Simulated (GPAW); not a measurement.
Computed results, one entry a study.

```
SiO2 (Quartz, P3_121): the Si L₃ absorption edge
1.0
     4.91580    0.00000    0.00000
    -2.45790    4.25721    0.00000
     0.00000    0.00000    5.40910
Si O
3 6
Direct
  0.46970 0.46970 0.00000
  0.00000 0.53030 0.66667
  0.53030 0.00000 0.33333
  0.85380 0.26800 0.45233
  0.73200 0.58580 0.78567
  0.41420 0.14620 0.11900
  0.26800 0.85380 0.54767
  0.58580 0.73200 0.21433
  0.14620 0.41420 0.88100
# method: X-ray absorption from dipole matrix elements to empty bands, plane-wave PAW PBE (and 1 further level or step)
# program: GPAW 26.7.0
# settings of one run: absorber element Si, edge L3, core hole FCH, cutoff 500 eV, 4×4×4 k-mesh, smearing width 0.02 eV, charge keyword 0 e, hole distance 4.916 Å, k mesh spectrum 5×5×4, empty bands 70, core width tabulated 0.014 eV
# cost: 4 runs, 3.2 min in all on 2 MPI ranks of Arm Neoverse V2, shared host (the runs of this entry)
# notes: Only the L₃ part is meant: spin–orbit coupling of the core level isn’t computed and the L₂ copy isn’t added. The holes are only 4.9 Å apart, so the shape is probably not converged with cell size; no larger cell was run here. The mesh is coarse (0.30 Å⁻¹ between points), so small maxima may be mesh ripples. The structure is a published determination, not relaxed.
# absorber and edge: Si L₃, atom 1 of the ground-state input (counted from 1)
# surroundings: 4 O at 1.61 Å (tetrahedral, site symmetry 2)
# highest intensity below 16 eV: 2.9 eV above the zero, height 1.98
# photon energy of the zero, with the added terms: 104.3 eV (raw 105.3 eV; uncertain by a few eV)
```

[Logs are printed without paths, hosts, clocks, repeated set-up lines and the standing remarks that a program may print on its own settings, such as how far it seeks lower states.]

[Hosts, paths, dates, database ids (printed as entryN), source tags and the programs' standing remarks are cut or masked in the printed files.]

[Lists of maxima count a maximum above −3 eV only where it reaches 4 % of the highest in the window and stands out from its surroundings by 2 % of it (1.5 % where it reaches 55 %); shoulders and weaker maxima are passed over, and of the rest the first, up to two pre-edge ones and the few strongest are named.]
